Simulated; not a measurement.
# Quasiparticle gap of Ta3SBr7 (layers cut from the bulk crystal)

How far does one-shot GW move the PBEsol gap of Ta3SBr7 (layers cut from the bulk crystal)?

Method: PBEsol, then G0W0 on it, plane waves, PAW.

This is a report of a sequence of runs, with most program output left out.

## Step 1: The structure

The cell holds 11 atoms: 1 S, 7 Br and 3 Ta. Its edges and angles: a = 7.126 Å, b = 7.126 Å, c = 34.100 Å, α = 90.0°, β = 90.0°, γ = 120.0°. It derives from Ta3SBr7. Vacuum lies along c.

The start is a generated structure, not a measured one. Spin-orbit coupling is left out unless a step names it. The default PAW set here is soft_2. Its files were made with PBE. The Coulomb interaction is cut off across the vacuum.

## Step 2: Relaxing the structure

The structure is relaxed first.

This step: DFT, PBEsol-D3(BJ), plane waves, PAW.

Input file input.yaml:

```yaml
crystal:
  lattice:
    - [7.1261236481, 0.0, 0.0]
    - [-3.564268431, 6.1707073176, 0.0]
    - [0.0, 0.0, 34.1]
  atoms:
    - { symbol: S, position: [0.35603019, 0.64396981, 0.4493857578] }
    - { symbol: Br, position: [0.35904228, 0.1461153, 0.4586993138] }
    - { symbol: Br, position: [0.8538847, 0.64095772, 0.4586993138] }
    - { symbol: Br, position: [0.85397351, 0.14602649, 0.4588091655] }
    - { symbol: Ta, position: [0.22231335, 0.77768665, 0.5003578764] }
    - { symbol: Ta, position: [0.62237276, 0.77762779, 0.5004952842] }
    - { symbol: Ta, position: [0.22237221, 0.37762724, 0.5004952842] }
    - { symbol: Br, position: [0.02245517, 0.97754483, 0.5412205292] }
    - { symbol: Br, position: [0.01911203, 0.4764474, 0.55035525] }
    - { symbol: Br, position: [0.5235526, 0.98088797, 0.55035525] }
    - { symbol: Br, position: [0.52350814, 0.47649186, 0.5506142422] }
  periodic: [true, true, false]
kpoints:
  mp_grid: { grid: [3, 3, 1] }
hamiltonian:
  xc: pbesol
  dispersion: d3bj
scf:
  occupations: { method: fermi_dirac, width: 0.02 }
relax:
  f_tol: 0.01
  max_steps: 100
  cell: {}
```

Command:

```console
dft run input.yaml --threads 8 --pin off --max-ram 17510MiB --backend cpu --events-out ev --progress --plain --runs-dir out
```

Wall time 28 s (8 threads of Arm Neoverse V2, shared host); peak memory 2 GiB.

Step by step:

```csv
step,energy less that of the first step (eV),largest force component (eV/Å),volume (Å³)
1,0.0000,0.3459,1499.49
2,-0.0435,0.3888,1426.44
3,-0.1568,0.0570,1444.42
4,-0.1600,0.2078,1433.38
5,-0.1620,0.0304,1433.12
6,-0.1620,0.0007,1433.74
7*,-0.1601,0.0006,1433.74
```

Relaxation steps marked * repeat the geometry before them on a plane-wave basis chosen anew for their cell, so energy and pressure can jump there.

The run keeps the 2 symmetry operations that it works with, so distortions that break them were not tested.

```csv
cell as run,before,after,change
a (Å),7.126,6.968,-2.2 %
b (Å),7.126,6.968,-2.2 %
γ (°),120.01,120.00,-0.0 %
```

The atoms that moved most (Å, along periodic axes as changes of fractional coordinates times the final cell, across vacuum about the mean position):

```csv
atom,dx,dy,dz,length
Ta6,0.025,0.015,-0.006,0.030
Ta7,-0.001,-0.029,-0.006,0.030
Ta5,-0.026,0.015,-0.002,0.030
Br11,0.022,-0.013,-0.007,0.027
Br2,0.017,0.009,0.012,0.022
Br3,0.000,-0.019,0.012,0.022
Br10,0.002,0.021,0.001,0.021
Br9,-0.017,-0.013,0.001,0.021
```

Final coordinates:

```cif
data_structure
_symmetry_space_group_name_H-M 'P 1'
_symmetry_Int_Tables_number 1
_cell_length_a 6.9678
_cell_length_b 6.9678
_cell_length_c 34.1000
_cell_angle_alpha 90.000
_cell_angle_beta 90.000
_cell_angle_gamma 120.000
_cell_volume 1433.74
loop_
_atom_site_label
_atom_site_type_symbol
_atom_site_fract_x
_atom_site_fract_y
_atom_site_fract_z
_atom_site_occupancy
S1 S 0.35563 0.64437 0.44934 1
Br2 Br 0.36219 0.14765 0.45905 1
Br3 Br 0.85235 0.63781 0.45905 1
Br4 Br 0.85236 0.14764 0.45905 1
Ta5 Ta 0.21986 0.78014 0.50031 1
Ta6 Ta 0.62718 0.78014 0.50031 1
Ta7 Ta 0.21986 0.37282 0.50031 1
Br8 Br 0.02230 0.97770 0.54090 1
Br9 Br 0.01561 0.47436 0.55040 1
Br10 Br 0.52564 0.98439 0.55040 1
Br11 Br 0.52564 0.47436 0.55040 1
```

## Step 3: The PBEsol band structure

Levels along a band path and on the mesh show where this functional puts the band edges.

This step: DFT, PBEsol, plane waves, PAW.

The cell differs from the one that the last finished run ended in (c 34.100 → 30.100 Å).

Input file input.yaml:

```yaml
crystal:
  lattice:
    - [6.9677561323, 0.0006758079, 0.0]
    - [-3.4844726573, 6.0339105293, 0.0]
    - [0.0, 0.0, 30.1]
  atoms:
    - { symbol: S, position: [0.3556310482, 0.6443689518, 0.4427540215] }
    - { symbol: Br, position: [0.3621912545, 0.1476464251, 0.453756065] }
    - { symbol: Br, position: [0.8523535749, 0.6378087455, 0.453756065] }
    - { symbol: Br, position: [0.8523606638, 0.1476393362, 0.4537533043] }
    - { symbol: Ta, position: [0.2198581253, 0.7801418747, 0.5004988422] }
    - { symbol: Ta, position: [0.627176084, 0.7801413675, 0.500498784] }
    - { symbol: Ta, position: [0.2198586325, 0.372823916, 0.500498784] }
    - { symbol: Br, position: [0.02229874, 0.97770126, 0.5464805061] }
    - { symbol: Br, position: [0.0156077695, 0.4743577109, 0.557244371] }
    - { symbol: Br, position: [0.5256422891, 0.9843922305, 0.557244371] }
    - { symbol: Br, position: [0.5256387583, 0.4743612417, 0.5572459785] }
  periodic: [true, true, false]
kpoints:
  mp_grid: { grid: [3, 3, 1] }
  band_path:
    path:
      - [0, 0, 0]
      - [0.5, 0, 0]
      - [0.3333333333333, 0.3333333333333, 0]
      - [0, 0, 0]
    npoints: 10
hamiltonian:
  xc: pbesol
scf:
  occupations: { method: fermi_dirac, width: 0.02 }
  n_extra_bands: 7
output:
  eigenvalues: true
  forces: true
  stress: true
  write_density: true
  write_potential: true
  elf: true
  volumetric_format: npy
```

Run time: 16 s. Hardware: 8 threads; peak memory 3.9 GiB.

This step gave:

```yaml
filled_bands: 47
gap: 0.8747 eV
valence_top_at: M
conduction_bottom_at: M
least_direct_gap: 0.8747 eV
cell_height: 30.1 Å
thickness_between_outer_atoms: 3.446 Å
ionisation_potential_top_face: 4.623 eV
electron_affinity_top_face: 3.748 eV
```

Over mesh and path the gap is 0.875 eV, direct, at k = (0.500, 0.000, 0.000). On the 3×3×1 mesh alone the same run gives 0.946 eV, so that mesh misses an edge of PBEsol: 0.946 − 0.875 = +0.071 eV. The program's warnings for this run: structure snapped to symmetry.

The electronic bands at the labelled points (eV, zero at the top of the highest nominally filled band):

```csv
point,band 44,band 45,band 46,band 47,band 48,band 49,band 50,band 51
Γ,-1.44,-0.69,-0.17,-0.17,0.99,1.98,1.98,2.83
halfway,-1.55,-0.69,-0.13,-0.08,0.97,2.00,2.02,2.72
M,-1.66,-0.67,-0.14,0.00,0.87,2.06,2.07,2.50
halfway,-1.84,-0.59,-0.15,-0.01,0.92,1.90,2.21,2.56
K,-2.01,-0.53,-0.16,-0.02,0.97,1.82,2.26,2.61
halfway,-1.66,-0.66,-0.14,-0.05,0.97,1.93,2.10,2.71
Γ,-1.44,-0.69,-0.17,-0.17,0.99,1.98,1.98,2.83
```

ELF in the ca plane at fractional y = 0.638, with atoms of S and Br within 0.2 Å of it. It is the smooth field of the valence electrons, not physical close to the nuclei.

Ten even steps from '0' (0.00) to '9' (0.92), each cell a mean:
```
00000000000000000136898898411244432100000000
00000000000000001368983278620011100000000000
00000000000000001368970048620000000000000000
00000000000000001368982268620001000000000000
00000000000000000146898898411234432100000000
00000000000000000013567874212477764210000000
00000000000000000000012321112588886420000000
00000000000000000000011112432478887520000000
00000000000000000123455423542368876410000000
00000000000000001367888742332245553200000000
00000000000000013689987873344222211000000000
00000000000000014799941575456410000000000000
00000000000000014799941575456410000000000000
00000000000000013689987873344222110000000000
00000000000000001368888753342245543100000000
00000000000000000124555433542368876310000000
00000000000000000000112212432478887520000000
00000000000000000000012321112588886420000000
00000000000000000012467764112577765310000000
```
Columns run along c (16.0 Å, from fractional 0.18 to 0.71 of the cell), rows up along a (7.0 Å). Atoms in or near the plane, at fractional coordinates: S at (0.44, 0.36), Br at (0.45, 0.85).

Valence density in the ca plane at fractional y = 0.638, with atoms of S and Br within 0.2 Å of it. It is the smooth field of the valence electrons, not physical close to the nuclei.

Ten even steps from '0' (0.0 e/Å³) to '9' (1.2 e/Å³), each cell a mean:
```
00000000000000000000258874210111100000000000
00000000000000000001497796200000000000000000
00000000000000000001594387200000000000000000
00000000000000000001497696200000000000000000
00000000000000000000258874210111100000000000
00000000000000000000123432211222210000000000
00000000000000000000001122333345421000000000
00000000000000000000001124884455421000000000
00000000000000000000012225995334310000000000
00000000000000000001245444663222110000000000
00000000000000000002688853332111000000000000
00000000000000000014874874322100000000000000
00000000000000000014864874322100000000000000
00000000000000000002689853332111000000000000
00000000000000000001245544663222110000000000
00000000000000000000112235995333310000000000
00000000000000000000001124774455421000000000
00000000000000000000001122333345421000000000
00000000000000000000013332111223210000000000
```
Columns run along c (16.0 Å, from fractional 0.18 to 0.71 of the cell), rows up along a (7.0 Å). Atoms in or near the plane, at fractional coordinates: S at (0.44, 0.36), Br at (0.45, 0.85).

## Step 4: G0W0 on the 3×3×1 mesh

G0W0 replaces the xc potential by a self-energy built once from the orbitals of the start. Levels are corrected in the window of bands that the input names, at points of the mesh.

This step: G0W0 on PBEsol, plane waves, PAW.

input.yaml, the sections that differ from step 3:

```yaml
kpoints:
  mp_grid: { grid: [3, 3, 1] }
scf:
  occupations: { method: fixed }
  convergence: { dr2_threshold: 1.0e-10 }
gw:
  n_empty_bands: 1016
  ecut_chi: 50.0
  qp_bands: [v3, c3]
  qp_kpoints: band_edges
  screening: { model: contour_deformation }
# crystal, hamiltonian: as in step 3
# output: removed
```

Elapsed: 8.7 min, on 8 threads; peak memory 9 GiB; 68 min of CPU time.

This step gave:

* bands summed: 1063
* plane waves in the screening matrix: 989
* q-points in the mesh: 9
* G0W0 gap over the corrected points: 1.925 eV
* k of the valence top: 0.3333, 0.3333, 0
* k of the conduction bottom: 0, 0.3333, 0
* starting gap on the mesh: 0.9465 eV
* Z at the valence top: 0.7149
* Z at the conduction bottom: 0.7169
* least direct G0W0 gap over the corrected points: 1.981 eV

Over all 3 irreducible mesh points the G0W0 gap is 1.925 eV, from k = (0.333, 0.333, 0.000) to k = (0.000, 0.333, 0.000). The PBEsol gap of this run on the mesh is 0.946 eV. The two states that bound the G0W0 gap lie that far apart at the start, so the correction of the gap is 1.925 − 0.946 = +0.979 eV. The program's warnings for this run: structure snapped to symmetry. The program marks 8 of the 18 corrected levels as in doubt (energies apart, Σc rises), among them the conduction bottom.

Labels follow the order of the start: v1 is the top filled band, c1 the lowest empty one; levels that stay degenerate share a row, the window can cut a multiplet, doubted levels are not marked in this list, bands outside the window were not corrected, and the list may be a part of the corrected levels. Levels before and after the correction, in eV, zero at the valence-band top of each column:

```csv
,conduction bottom,valence top
Kohn-Sham,0.95,0.00
G0W0,1.93,0.00
```

```csv
,level,occupation,energy (eV)
Kohn-Sham,(0 0.333 0) v3,2,-0.662
Kohn-Sham,(0 0.333 0) v2,2,-0.115
Kohn-Sham,(0 0.333 0) v1,2,-0.024
Kohn-Sham,(0 0.333 0) c1,0,0.946
Kohn-Sham,(0 0.333 0) c2,0,2.045
Kohn-Sham,(0 0.333 0) c3,0,2.052
Kohn-Sham,(0.333 0.333 0) v3,2,-0.514
Kohn-Sham,(0.333 0.333 0) v2,2,-0.142
Kohn-Sham,(0.333 0.333 0) v1,2,0.000
Kohn-Sham,(0.333 0.333 0) c1,0,0.982
Kohn-Sham,(0.333 0.333 0) c2,0,1.839
Kohn-Sham,(0.333 0.333 0) c3,0,2.274
G0W0,(0 0.333 0) v3,2,-0.738
G0W0,(0 0.333 0) v2,2,-0.132
G0W0,(0 0.333 0) v1,2,-0.056
G0W0,(0 0.333 0) c1,0,1.925
G0W0,(0 0.333 0) c2,0,3.069
G0W0,(0 0.333 0) c3,0,3.457
G0W0,(0.333 0.333 0) v3,2,-0.611
G0W0,(0.333 0.333 0) v2,2,-0.150
G0W0,(0.333 0.333 0) v1,2,0.000
G0W0,(0.333 0.333 0) c1,0,2.199
G0W0,(0.333 0.333 0) c2,0,2.901
G0W0,(0.333 0.333 0) c3,0,3.610
```

The parts of the quasiparticle energy for the two states that bound the G0W0 gap, in eV on the run's own scale (QP = start + Σx + Σc − Vxc, with Σc at the quasiparticle energy):

```csv
edge,k,band,start,Σx,Σc,Vxc,Z,QP
valence top,"(0.333, 0.333, 0.000)",47,−5.097,−18.511,0.913,−17.430,0.715,−5.265
conduction bottom,"(0.000, 0.333, 0.000)",48,−4.151,−12.464,−3.605,−16.880,0.717,−3.340
```

## Step 5: Spin-orbit coupling

This run has two-component orbitals with spin-orbit coupling.

This step: DFT, PBEsol with spin-orbit coupling, plane waves, PAW.

input.yaml, as its differences from that of step 4:

```diff
@@ -20,2 +20,5 @@
   mp_grid: { grid: [3, 3, 1] }
+  band_path:
+    path: [[0.0, 0.0, 0.0], [0.5, 0.0, 0.0], [0.3333333333, 0.3333333333, 0.0]]
+    npoints: 1
 hamiltonian:
@@ -23,9 +26,10 @@
 scf:
-  occupations: { method: fixed }
-  convergence: { dr2_threshold: 1.0e-10 }
-gw:
-  n_empty_bands: 1016
-  ecut_chi: 50.0
-  qp_bands: [v3, c3]
-  qp_kpoints: band_edges
-  screening: { model: contour_deformation }
+  occupations: { method: fermi_dirac, width: 0.02 }
+  n_extra_bands: 14
+magnetization:
+  noncollinear: true
+  spin_orbit: true
+output:
+  eigenvalues: true
+  forces: true
+  stress: true
```

The job ended after 52 s (8 threads; peak memory 6.3 GiB; 6.7 min of CPU time).

This step gave:

| Quantity | Value |
| --- | --- |
| gap | 0.8825 eV |
| valence top at | M |
| conduction bottom at | M |
| least direct gap | 0.8825 eV |
| cell height | 30.1 Å |
| thickness between outer atoms | 3.446 Å |
| ionisation potential (top face) | 4.615 eV |
| electron affinity (top face) | 3.733 eV |

Over mesh and listed points the gap is 0.882 eV, direct, at k = (0.500, 0.000, 0.000). On the 3×3×1 mesh alone the same run gives 0.918 eV, so that mesh misses an edge of PBEsol+SOC: 0.918 − 0.882 = +0.036 eV. PBEsol+SOC against PBEsol: 0.882 − 0.875 = +0.007 eV, with the same mesh, set of files (read in its fully relativistic form for the spin-orbit run) and cutoff, and both edges at the same k points. The spin-orbit run sees mesh and listed points alone, so its gap is an upper bound: the coupling can move an edge off these points, the more so as this crystal has no centre of inversion, and the change over the zone, its sign included where it is small, is not known. The program's warnings for this run: structure snapped to symmetry.

## Step 6: The runs together

Each gap is the least one over the points named; times are wall times on shared hosts, not benchmarks. A G0W0 time includes the run's own self-consistent start. Runs with listed points see these and the mesh alone, so an edge that moves elsewhere is missed. Rows marked * are further runs, not shown as steps, whose inputs differ from the G0W0 step on the same start in the columns given; solver thresholds can differ too. Rows marked ? have an edge level that the program doubts.

```csv
level,mesh,"files, cutoff","bands summed, screening",points,gap (eV),valence top,conduction bottom,least direct gap (eV),time
PBEsol,3×3×1,"soft_2 PAW, 420 eV",-,mesh and path,0.875,"(0.500, 0.000, 0.000)","(0.500, 0.000, 0.000)",0.875,16 s
PBEsol+SOC,3×3×1,"soft_2 PAW, 420 eV",-,mesh and listed points,0.882,"(0.500, 0.000, 0.000)","(0.500, 0.000, 0.000)",0.882,52 s
G0W0@PBEsol*?,3×3×1,"soft_2 PAW, 420 eV","472, 28 eV",all 3 irreducible mesh points,2.165,"(0.333, 0.333, 0.000)","(0.000, 0.333, 0.000)",2.191,2.1 min
G0W0@PBEsol?,3×3×1,"soft_2 PAW, 420 eV","1063, 50 eV",all 3 irreducible mesh points,1.925,"(0.333, 0.333, 0.000)","(0.000, 0.333, 0.000)",1.981,8.7 min
```

## Step 7: What came out

| Quantity | Value |
| --- | --- |
| PBEsol gap over mesh and path | 0.875 eV, direct, at k = (0.500, 0.000, 0.000) |
| G0W0@PBEsol gap over all 3 irreducible mesh points | 1.925 eV, from k = (0.333, 0.333, 0.000) to k = (0.000, 0.333, 0.000) |
| PBEsol+SOC gap over mesh and listed points | 0.882 eV |
| GW settings | 3×3×1 mesh, 1016 empty bands, screening to 50 eV |
| known limits | finite bands, screening cutoff and k mesh; no spin-orbit coupling in G0W0; screening cutoff under 40 eV in some runs |

Over all 3 irreducible mesh points the G0W0 gap is 1.925 eV, from k = (0.333, 0.333, 0.000) to k = (0.000, 0.333, 0.000). The PBEsol gap of this run on the mesh is 0.946 eV. The two states that bound the G0W0 gap lie that far apart at the start, so the correction of the gap is 1.925 − 0.946 = +0.979 eV. The valence state moves by −5.265 − (−5.097) = −0.168 eV and the conduction state by −3.340 − (−4.151) = +0.811 eV, on the run's own scale; how far single levels stand from their limit in bands is not shown. Over mesh and path, PBEsol puts the valence top at k = (0.500, 0.000, 0.000) and conduction bottom at k = (0.500, 0.000, 0.000), where no G0W0 correction was computed. The G0W0 gap over the whole zone is therefore not known from this run; at its settings it can only be equal to or under the 1.925 eV found, and no correction is carried over from another point. For the start itself the gap is 0.875 eV over mesh and path and 0.946 eV on the mesh of the G0W0 run. From 472 bands and 28 eV to 1063 bands and 50 eV the gap moves by 1.925 − 2.165 = −0.240 eV; bands and screening cutoff rise together, so their parts are not told apart. Two runs can't test a law of convergence, so the limit is not known. PBEsol+SOC against PBEsol: 0.882 − 0.875 = +0.007 eV, with the same mesh, set of files (read in its fully relativistic form for the spin-orbit run) and cutoff, and both edges at the same k points. The spin-orbit run sees mesh and listed points alone, so its gap is an upper bound: the coupling can move an edge off these points, the more so as this crystal has no centre of inversion, and the change over the zone, its sign included where it is small, is not known. What spin-orbit coupling does to the G0W0 levels was not computed, so no sum with the G0W0 gap is formed. For the G0W0 step: the program's warnings for this run: structure snapped to symmetry. The program marks 8 of the 18 corrected levels as in doubt (energies apart, Σc rises), among them the conduction bottom. For the further run with 472 bands on the 3×3×1 mesh, the program warns: structure snapped to symmetry. The G0W0 runs are scalar-relativistic. No pair of G0W0 runs that differ in the mesh alone is shown (3×3×1 is a supercell whose nearest images lie 21 Å apart), so the error from the mesh is not known here. G0W0 is shown with one set of atomic data (soft_2 PAW), so the error from the files is not known here. A screening cutoff under 40 eV is crude: G0W0@PBEsol with 472 bands at 28 eV.

[Paths, hosts, dates, memory and timing lines, banners, echoed tables and standing remarks are left out of the program output.]

[Logs are printed without paths, hosts, clocks, repeated set-up lines and the standing remarks that a program may print on its own settings, such as how far it seeks lower states.]

[Runs of the session that timed out or met a known fault of the program may be left out.]

[Cells called generated may have been cut or substituted from an entry of the Crystallography Open Database or the Materials Project.]

[Hosts, paths, dates, database ids (printed as entryN), source tags and the programs' standing remarks are cut or masked in the printed files.]
